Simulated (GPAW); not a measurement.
# Near-edge structure at the O K edge of Hg2MoO4 (C2/c), part 2 of 3

What does one-electron theory with a core hole give for the O K edge of Hg2MoO4 (C2/c)?

GPAW 26.7.0; X-ray absorption from dipole matrix elements to empty bands, plane-wave PAW LDA.

So far. Step 2 (Ground state of the crystal): The mesh shows a gap of 2.06 eV, so the hole is first treated in a charged cell, without the excited electron.

### Step 4. Spectrum with FCH, O atom 7

The holes are 4.9 Å apart. In GPAW the data set carries the hole's charge, so charge=0 means a charged cell and charge=-1 a neutral one. The excited electron is left out and a uniform background balances the charge. After the field has converged, empty bands are computed with the density fixed and the dipole matrix elements are summed.

The absorber has 1 Mo at 1.74 Å (terminal, site symmetry 1).

Input file xas.py:

```python
import numpy as np
from ase import Atoms
from ase.parallel import parprint, paropen
from gpaw import GPAW, PW, FermiDirac, Mixer, MixerDif, setup_paths
from gpaw.test import gen
setup_paths.insert(0, '.')
gen('O', name='fch1s', xcname='LDA', corehole=(1, 0, 1), write_xml=True)
from gpaw.mpi import world
world.barrier()

atoms = Atoms('Hg4Mo2O8',
    cell=[[-2.08348748, 0, 4.46607837],
     [4.39588908, -5.87292667, 0],
     [4.39588908, 5.87292667, 0]],
    scaled_positions=[[0.51941088, 0.2488722, 0.46673166],
     [0.98058912, 0.53326834, 0.7511278],
     [0.48058912, 0.7511278, 0.53326834],
     [0.01941088, 0.46673166, 0.2488722],
     [0.25, 0.10068584, 0.89931416],
     [0.75, 0.89931416, 0.10068584],
     [0.30234592, 0.0523313, 0.66700393],
     [0.64316242, 0.18285965, 0.08617362],
     [0.14316242, 0.08617362, 0.18285965],
     [0.69765408, 0.9476687, 0.33299607],
     [0.85683758, 0.91382638, 0.81714035],
     [0.35683758, 0.81714035, 0.91382638],
     [0.80234592, 0.66700393, 0.0523313],
     [0.19765408, 0.33299607, 0.9476687]],
    pbc=True)
atoms.calc = calc = GPAW(legacy_gpaw=True, mode=PW(500, force_complex_dtype=True), xc='LDA', setups={6: 'fch1s'},
    kpts={'size': (3, 2, 2), 'gamma': True}, occupations=FermiDirac(0.02),
    charge=0, mixer=Mixer(0.1, 5, 50), maxiter=150,
    convergence={'density': 0.0001, 'eigenstates': 1e-6}, txt='scf.txt')
energy = atoms.get_potential_energy() + calc.get_reference_energy()
ef = calc.get_fermi_level()
out = dict(energy=energy, fermi=ef, forces=atoms.get_forces().tolist())
parprint(f'all-electron energy {energy:.4f} eV, Fermi level {ef:.4f} eV')
ev = np.array([[calc.get_eigenvalues(k, s) for k in range(len(calc.get_ibz_k_points()))] for s in range(calc.get_number_of_spins())])
out['homo'], out['lumo'], out['counts'] = ev[ev < ef].max(), ev[ev > ef].min(), sorted(set((ev < ef).sum((0, 2)).tolist()))
out['filled'] = (ev[:, 0] < ef).sum(1).tolist()

from ase.units import Ha
from gpaw.xas import dipole_matrix_elements
nb = int(calc.get_number_of_electrons() / 2) + 150
top, nb = nb, nb + 8 + nb // 12
nscf = calc.fixed_density(kpts={'size': (4, 3, 3), 'gamma': True}, nbands=nb,
    convergence={'bands': top, 'eigenstates': 5e-3}, maxiter=60, txt='nscf.txt')
cell = atoms.cell.array
ops = [cell.T @ U.T @ np.linalg.inv(cell.T) for U in nscf.wfs.kd.symmetry.op_scc]
filled = [74]  # bands filled in the ground state, by spin
E = np.arange(-6, 34, 0.1)
fwhm = np.interp(E, [4, 25], [0.9, 3.5])
Y, X, zero, highest = 0, 0, 1e9, 1e9
for spin in range(nscf.get_number_of_spins()):
    wfs = nscf.wfs
    mine = wfs.bd.get_slice()  # this rank's bands
    A = dipole_matrix_elements(wfs.setups[6])
    eps = np.zeros((wfs.kd.nibzkpts, nb))
    d = np.zeros((3, A.shape[1], wfs.kd.nibzkpts, nb), complex)
    for kpt in wfs.kpt_u:
        if kpt.s == spin and 6 in kpt.P_ani:
            eps[kpt.k, mine] = kpt.eps_n * Ha
            d[:, :, kpt.k, mine] = (kpt.weight * wfs.nspins / 2) ** 0.5 * np.inner(A, kpt.P_ani[6])
    world.sum(eps)
    world.sum(d)
    T = np.einsum('amkn,bmkn->abkn', d, d.conj()).real
    T = sum(np.einsum('ai,ijkn,bj->abkn', R, T, R) for R in ops) / len(ops)
    empty = np.ones_like(eps, bool) & (np.arange(nb) >= filled[spin])
    zero, highest = min(zero, eps[empty].min()), min(highest, eps[:, top - 1].min())
    lines = [(eps, T, empty)] if spin == 0 else lines + [(eps, T, empty)]
for eps, T, empty in lines:
    f = np.einsum('aakn->akn', T).reshape(3, -1)
    x = eps.ravel() - zero
    w = np.interp(x, E, fwhm) / 2.35482
    g = np.exp(-0.5 * ((E[:, None] - x) / w) ** 2) / (w * (2 * np.pi) ** 0.5)
    Y = Y + (f * empty.ravel()) @ g.T
    X = X + (f * ~empty.ravel()) @ g.T
out.update(E=E.round(2).tolist(), xas=Y.tolist(), xes=X.tolist(), zero=zero, valid=highest - zero, nk=len(eps), nb=nb)
for i in range(0, len(E), 10):
    parprint(f'{E[i]:7.2f}', *(f'{v:10.3e}' for v in Y[:, i]))
import json
with paropen('out.json', 'w') as f:
    json.dump(out, f)
```

Run with:

```bash
> OMP_NUM_THREADS=1 mpirun -n 4 gpaw python xas.py
```

Numbers of over 12 decimals in the logs are rounded to 6 here.

Output:

```text
Input parameters:
  convergence: {density: 0.0001,
                eigenstates: 1e-06}
  kpts: {gamma: True,
         size: (3, 2, 2)}
  maxiter: 150
  mixer: {backend: pulay,
          beta: 0.1,
          method: separate,
          nmaxold: 5,
          weight: 50}
  mode: {ecut: 500.0,
         force_complex_dtype: True,
         name: pw}
  occupations: {fixmagmom: False,
                name: fermi-dirac,
                width: 0.02}
  setups: {6: fch1s}

Initialize ...

[... PAW data sets ...]

Reference energy: -2367172.068214  # eV

Spin-paired calculation

[... convergence settings ...]
Symmetries present (total): 1
  [... symmetry matrices ...]

12 k-points: 3 x 2 x 2 Monkhorst-Pack grid + [0.000000,1/4,1/4]
8 k-points in the irreducible part of the Brillouin zone
       k-points in crystal coordinates                weights
   0:     0.00000000    0.00000000    0.00000000          1/12
   1:     0.00000000    0.00000000    0.50000000          1/12
   2:     0.00000000    0.50000000    0.00000000          1/12
   3:     0.00000000    0.50000000    0.50000000          1/12
   4:     0.33333333    0.00000000    0.00000000          2/12
   5:     0.33333333    0.00000000    0.50000000          2/12
   6:     0.33333333    0.50000000    0.00000000          2/12
   7:     0.33333333    0.50000000    0.50000000          2/12

Wave functions: Plane wave expansion
  Cutoff energy: 500.000 eV
  Number of coefficients (min, max): 5822, 5870
  Pulay-stress correction: 0.000000 eV/Ang^3 (de/decut=0.000000)
  Using FFTW library
  Wavefunction extrapolation:
    Improved wavefunction reuse through dual PAW basis

Occupation numbers: Fermi-Dirac:
  width: 0.0200  # eV

Eigensolver
   Davidson(niter=2)

Densities:
  Coarse grid: 27*40*40 grid
  Fine grid: 54*80*80 grid
  Total Charge: 1.000000

Density mixing:
  Method: separate
  Backend: pulay
  Linear mixing parameter: 0.1
  old densities: 5
  Width of damping distribution: 1.1
  Damping of long wavelength oscillations: 50

[... Hamiltonian set-up ...]
Number of atoms: 14
Number of atomic orbitals: 106
Number of bands in calculation: 93
Number of valence electrons: 148
Bands to converge: occupied

... initialized

Initializing position-dependent things.

Density initialized from atomic densities
Creating initial wave functions:
  93 bands from LCAO basis set

                    Hg
                        O
                Hg O   MoO
          O                O
            O Mo  O  Hg
             O
                 Hg

Atomic positions and initial magnetic moments

Positions:
   0 Hg     2.063529    1.279473    2.319730    ( 0.0000,  0.0000,  0.0000)
   1 Hg     3.603018    1.279473    4.379388    ( 0.0000,  0.0000,  0.0000)
   2 Hg     4.644762   -1.279473    2.146349    ( 0.0000,  0.0000,  0.0000)
   3 Hg     3.105273   -1.279473    0.086691    ( 0.0000,  0.0000,  0.0000)
   4 Mo     3.875017    4.690286    1.116520    ( 0.0000,  0.0000,  0.0000)
   5 Mo     2.833273   -4.690286    3.349559    ( 0.0000,  0.0000,  0.0000)
   6 O      2.532184    3.609927    1.350301    ( 0.0000,  0.0000,  0.0000)
[...]
11 O      6.865671    0.567830    1.593665    ( 0.0000,  0.0000,  0.0000)
  12 O      1.490440   -3.609927    3.583340    ( 0.0000,  0.0000,  0.0000)
  13 O      5.217850    3.609927    0.882739    ( 0.0000,  0.0000,  0.0000)

Unit cell:
           periodic     x           y           z      points  spacing
  1. axis:    yes   -2.083487    0.000000    4.466078    27     0.1654
  2. axis:    yes    4.395889   -5.872927    0.000000    40     0.1648
  3. axis:    yes    4.395889    5.872927    0.000000    40     0.1648

  Lengths:   4.928162   7.335878   7.335878
  Angles:  106.370248 104.675134 104.675134

Effective grid spacing dv^(1/3) = 0.1748

iter:   1  -146.271764
iter:   2  -130.491217   -0.72  -1.03
iter:   3  -117.709417   -0.40  -1.16
iter:   4  -117.824564   -1.64  -1.45
iter:   5  -116.361824   -1.51  -1.44
iter:   6  -115.971800   -2.06  -1.62
iter:   7  -115.946275   -2.37  -1.88
iter:   8  -115.917698c  -3.06  -2.35
iter:   9  -115.915996c  -3.75  -2.57
iter:  10  -115.912861c  -3.75  -2.67
iter:  11  -115.912036c  -4.08  -2.97
iter:  12  -115.911856c  -4.66  -3.19
iter:  13  -115.911810c  -5.14  -3.35
iter:  14  -115.911758c  -5.39  -3.45
iter:  15  -115.911703c  -5.79  -3.52
iter:  16  -115.911692c  -6.42c -3.78
iter:  17  -115.911688c  -7.07c -4.00
iter:  18  -115.911679c  -6.66c -4.11c

Converged after 18 iterations.

Dipole moment: (0.025610, 0.472759, -0.207146) |e|*Ang

Energy contributions relative to reference atoms: (reference = -2367172.068214)

Kinetic:        +66.103881
Potential:      -90.121960
External:        +0.000000
XC:             -81.617216
Entropy (-ST):   -0.000000
Local:          -10.276383
SIC:             +0.000000
--------------------------
Free energy:   -115.911679
Extrapolated:  -115.911679

Showing only first 2 kpts
 Kpt  Band  Eigenvalues  Occupancy
  0    72      2.53345    2.00000
  0    73      2.78200    2.00000
  0    74      5.16594    0.00000
  0    75      5.57001    0.00000

  1    72      2.64499    2.00000
  1    73      3.12158    2.00000
  1    74      5.14129    0.00000
[...]
Fermi level: 4.07175

Gap: 1.717 eV
Transition (v -> c):
  (s=0, k=3, n=73, [0.00, 0.50, 0.50]) -> (s=0, k=5, n=74, [0.33, 0.00, 0.50])
Direct/indirect transitions are different
Direct gap: 1.816 eV
Transition at: (s=0, k=5, n=73, [0.33, 0.00, 0.50])

Forces in eV/Ang:
  0 Hg   -0.31546   -0.61203    0.19447
  1 Hg    0.25226   -0.07626   -0.01296
  2 Hg   -0.51316    0.14049    0.11881
  3 Hg    0.14583   -0.08604   -0.01976
  4 Mo    5.08432    3.91508   -0.85599
  5 Mo   -0.14324    1.31525   -0.11494
  6 O    -2.34343   -1.95544    0.26655
[...]
11 O     0.10378   -0.55504   -0.00015
 12 O     0.66859   -0.58940   -0.04157
 13 O    -1.79972    1.16260    0.30464
Scalar-relativistic atomic LDA calculation for O (Oxygen, Z=8)
Core hole in 1s state (1s occupation: 1.0)
300 radial gridpoints.
|------------------------------------------------|
|------------------------------------------------|
[... the atom generator's iteration count ...]

Energy contributions:
-------------------------
Kinetic:      +54.046737
XC:            -5.876031
Potential:   -102.458324
-------------------------
Total:        -54.287618

state      eigenvalue         ekin         rmax
-----------------------------------------------
1s^1.0 :   -21.731873    30.611423        0.127
2s^2.0 :    -1.594915     4.066245        0.801
2p^4.0 :    -1.067100     3.825706        0.682
-----------------------------------------------
(units: Bohr and Hartree)

Generating PAW setup
Kinetic energy of the core from tauc = 30.636371
Cutoffs:
rc(s)=1.300
rc(p)=1.130
rc(d)=1.170
rc(vbar)=1.300
rc(comp)=1.260
rc(nct)=1.300

Kinetic energy of the core states: 30.611423
Charge: 1.0
Core electrons: 1.0
Valence electrons: 6.0
Pseudo-core charge: 0.000198
Shape function alpha=6.299
Pseudo-electron charge 5.280306
state    eigenvalue         norm
--------------------------------
2s(2) :    -1.594915     1.065643
*s    :    -0.594915
2p(4) :    -1.067100     0.787205
*p    :    -0.067100
*d    :     0.000000
--------------------------------

Diagonalizing with gridspacing h=0.050

state   all-electron     PAW
-------------------------------
2s:      -1.594915    -1.596334
2p:      -1.067100    -1.073375
*d:                   -0.060686
*f:                   -0.013559
-------------------------------
all-electron energy -2367287.9799 eV, Fermi level 4.0718 eV
[...]
31.00  5.231e-05  4.854e-05  6.401e-05
  32.00  5.311e-05  4.908e-05  6.563e-05
  33.00  5.168e-05  5.022e-05  6.462e-05
```

It took 2.2 min on 4 MPI ranks of Intel Xeon Platinum 8488C (Sapphire Rapids), shared host; peak memory 0.58 GiB.

The O K spectrum, O atom 7, full core hole (charged cell) (energy from the lowest empty level; intensity scaled to a mean of 1 over the first 20 eV; polarised curves are means over the symmetry-equivalent atoms):

```csv
E (eV),isotropic,ε ∥ x,ε ∥ y,ε ∥ z
-2.0,0.00,0.00,0.00,0.00
-1.0,0.01,0.01,0.01,0.02
0.0,1.87,0.80,1.58,3.22
1.0,1.85,0.89,2.08,2.56
2.0,0.71,0.69,0.78,0.66
3.0,1.15,1.69,1.29,0.48
4.0,2.17,4.11,2.03,0.36
5.0,1.01,1.39,1.19,0.44
6.0,0.89,1.09,0.98,0.60
7.0,0.83,1.01,0.92,0.56
8.0,0.73,0.74,0.89,0.56
9.0,0.84,0.91,0.71,0.91
10.0,0.99,0.80,0.67,1.51
11.0,0.85,0.63,0.72,1.20
12.0,0.81,0.65,0.88,0.89
13.0,0.76,0.60,0.90,0.79
14.0,0.72,0.60,0.89,0.68
15.0,0.73,0.71,0.86,0.63
16.0,0.69,0.76,0.70,0.60
17.0,0.66,0.76,0.59,0.62
18.0,0.75,0.84,0.66,0.73
19.0,0.91,1.01,0.82,0.89
20.0,1.04,1.16,0.97,1.00
21.0,1.09,1.17,1.07,1.03
22.0,1.04,1.04,1.11,0.98
23.0,0.94,0.85,1.05,0.90
24.0,0.82,0.71,0.91,0.84
25.0,0.75,0.66,0.78,0.82
26.0,0.74,0.68,0.71,0.84
27.0,0.77,0.74,0.70,0.87
28.0,0.81,0.80,0.73,0.91
29.0,0.85,0.83,0.77,0.96
30.0,0.90,0.86,0.81,1.03
31.0,0.94,0.90,0.83,1.10
32.0,0.96,0.91,0.84,1.12
```

Main maxima below 24 eV (height): 0.5 eV (3.18), 3.8 eV (2.28), 10.0 eV (0.99) and 21.0 eV (1.09). A K edge sees empty p states; the first features are O p mixed into the empty d states of the Mo neighbours, and the broad ones above probably into the cations' higher empty bands.

The hole costs E(hole) − E(ground) = 529.03 eV, and the lowest empty level of the hole cell on the spectrum's mesh lies at 4.86 eV, which puts the zero at 533.89 eV. One term is added: -8.83 eV, since the hole is spin-paired here and a spin-polarised one costs that much less in the free atom (computed apart). The photon energy is then 525.06 eV. The functional and the charged cell's background leave an error in such absolute values: in the free atom LDA prices this hole 4.1 eV below PBE (computed apart), and PBE is itself good to a few eV.

### Step 5. Spectrum with FCH, O atom 8

The holes are 4.9 Å apart. The excited electron is left out and a uniform background balances the charge. After the field has converged, empty bands are computed with the density fixed and the dipole matrix elements are summed.

The absorber has 1 Mo at 1.90 Å, 1 Hg at 2.17 Å and 1 Mo at 2.29 Å (distorted trigonal planar, site symmetry 1).

Edit xas.py of step 4 so:

```diff
@@ -29,3 +29,3 @@
     pbc=True)
-atoms.calc = calc = GPAW(legacy_gpaw=True, mode=PW(500, force_complex_dtype=True), xc='LDA', setups={6: 'fch1s'},
+atoms.calc = calc = GPAW(legacy_gpaw=True, mode=PW(500, force_complex_dtype=True), xc='LDA', setups={7: 'fch1s'},
     kpts={'size': (3, 2, 2), 'gamma': True}, occupations=FermiDirac(0.02),
@@ -56,3 +56,3 @@
     mine = wfs.bd.get_slice()  # this rank's bands
-    A = dipole_matrix_elements(wfs.setups[6])
+    A = dipole_matrix_elements(wfs.setups[7])
     eps = np.zeros((wfs.kd.nibzkpts, nb))
@@ -60,5 +60,5 @@
     for kpt in wfs.kpt_u:
-        if kpt.s == spin and 6 in kpt.P_ani:
+        if kpt.s == spin and 7 in kpt.P_ani:
             eps[kpt.k, mine] = kpt.eps_n * Ha
-            d[:, :, kpt.k, mine] = (kpt.weight * wfs.nspins / 2) ** 0.5 * np.inner(A, kpt.P_ani[6])
+            d[:, :, kpt.k, mine] = (kpt.weight * wfs.nspins / 2) ** 0.5 * np.inner(A, kpt.P_ani[7])
     world.sum(eps)
```

Output:

```text
Input parameters:
  convergence: {density: 0.0001,
                eigenstates: 1e-06}
  kpts: {gamma: True,
         size: (3, 2, 2)}
  maxiter: 150
  mixer: {backend: pulay,
          beta: 0.1,
          method: separate,
          nmaxold: 5,
          weight: 50}
  mode: {ecut: 500.0,
         force_complex_dtype: True,
         name: pw}
  occupations: {fixmagmom: False,
                name: fermi-dirac,
[...]
*p    :    -0.067100
*d    :     0.000000
--------------------------------

Diagonalizing with gridspacing h=0.050

state   all-electron     PAW
-------------------------------
2s:      -1.594915    -1.596334
2p:      -1.067100    -1.073375
*d:                   -0.060686
*f:                   -0.013559
-------------------------------
all-electron energy -2367288.0831 eV, Fermi level 4.4931 eV
[...]
32.00  5.918e-05  6.013e-05  5.980e-05
  33.00  5.697e-05  5.758e-05  6.386e-05
[key lines of the parts left out:]
Converged after 18 iterations.
Dipole moment: (-0.365547, 0.491698, 0.120841) |e|*Ang
Free energy:   -116.014894
Fermi level: 4.49314
```

Wall time 2.3 min (4 MPI ranks); peak memory 0.58 GiB; 9.1 min of CPU time.

The O K spectrum, O atom 8, full core hole (charged cell) (energy from the lowest empty level; intensity scaled to a mean of 1 over the first 20 eV; polarised curves are means over the symmetry-equivalent atoms):

```csv
E (eV),isotropic,ε ∥ x,ε ∥ y,ε ∥ z
-2.0,0.00,0.00,0.00,0.00
-1.5,0.00,0.00,0.00,0.00
-1.0,0.00,0.00,0.00,0.00
-0.5,0.05,0.05,0.03,0.07
0.0,0.42,0.45,0.26,0.54
0.5,1.17,1.55,0.60,1.37
1.0,1.81,2.28,0.73,2.40
1.5,1.90,1.93,0.74,3.02
2.0,1.36,1.33,0.65,2.12
2.5,0.80,0.70,0.61,1.08
3.0,0.89,0.63,0.91,1.13
3.5,1.28,0.73,1.43,1.69
4.0,1.30,0.70,1.77,1.43
4.5,1.49,0.84,2.41,1.21
5.0,1.63,1.05,2.55,1.30
5.5,1.30,1.01,1.79,1.11
6.0,1.03,0.92,1.15,1.01
6.5,0.83,0.73,0.83,0.92
7.0,0.74,0.54,0.76,0.90
7.5,0.72,0.50,0.81,0.85
8.0,0.64,0.52,0.77,0.63
8.5,0.59,0.57,0.71,0.49
9.0,0.63,0.67,0.68,0.54
9.5,0.72,0.80,0.65,0.70
10.0,0.81,0.93,0.59,0.90
10.5,0.91,1.03,0.57,1.12
11.0,1.02,1.10,0.61,1.34
11.5,1.13,1.14,0.71,1.53
12.0,1.21,1.14,0.84,1.65
12.5,1.23,1.06,0.94,1.67
13.0,1.19,0.97,0.99,1.60
13.5,1.12,0.92,0.98,1.45
14.0,1.04,0.90,0.94,1.26
14.5,0.95,0.90,0.89,1.05
15.0,0.86,0.89,0.84,0.85
15.5,0.79,0.87,0.81,0.68
16.0,0.73,0.85,0.77,0.57
16.5,0.70,0.84,0.75,0.53
17.0,0.71,0.84,0.75,0.53
17.5,0.73,0.86,0.77,0.56
18.0,0.77,0.89,0.83,0.60
18.5,0.81,0.92,0.89,0.63
19.0,0.85,0.95,0.95,0.65
19.5,0.87,0.97,1.00,0.66
20.0,0.88,0.98,1.01,0.64
20.5,0.86,0.96,1.00,0.62
21.0,0.83,0.92,0.97,0.59
21.5,0.79,0.87,0.93,0.57
22.0,0.75,0.82,0.87,0.55
22.5,0.71,0.79,0.81,0.54
23.0,0.68,0.76,0.75,0.53
23.5,0.65,0.73,0.70,0.52
24.0,0.63,0.72,0.66,0.51
24.5,0.62,0.70,0.63,0.52
25.0,0.61,0.68,0.63,0.53
25.5,0.62,0.67,0.64,0.55
26.0,0.64,0.66,0.68,0.58
26.5,0.66,0.65,0.72,0.62
27.0,0.70,0.66,0.76,0.66
27.5,0.73,0.68,0.81,0.70
28.0,0.77,0.71,0.85,0.73
28.5,0.80,0.76,0.90,0.75
29.0,0.84,0.80,0.94,0.77
29.5,0.87,0.85,0.97,0.78
30.0,0.89,0.89,0.99,0.80
30.5,0.92,0.93,0.99,0.83
31.0,0.94,0.95,0.99,0.87
31.5,0.95,0.96,0.98,0.92
32.0,0.96,0.95,0.97,0.96
```

Main maxima below 24 eV (height): 1.3 eV (1.95), 3.7 eV (1.33), 4.9 eV (1.65), 12.4 eV (1.23) and 19.8 eV (0.88). 

The hole costs E(hole) − E(ground) = 528.92 eV, and the lowest empty level of the hole cell on the spectrum's mesh lies at 5.01 eV, which puts the zero at 533.93 eV. With the free-atom term of -8.83 eV for this edge, the photon energy is 525.10 eV.

[end of part 2 of 3]

[Banner, clock and machine lines of the logs are left out without a mark of their own.]

[Logs are printed without paths, hosts, clocks, repeated set-up lines and the standing remarks that a program may print on its own settings, such as how far it seeks lower states.]

[Hosts, paths, dates, database ids (printed as entryN), source tags and the programs' standing remarks are cut or masked in the printed files.]

[Lists of maxima count a maximum above −3 eV only where it reaches 4 % of the highest in the window and stands out from its surroundings by 2 % of it (1.5 % where it reaches 55 %); shoulders and weaker maxima are passed over, and of the rest the first, up to two pre-edge ones and the few strongest are named.]
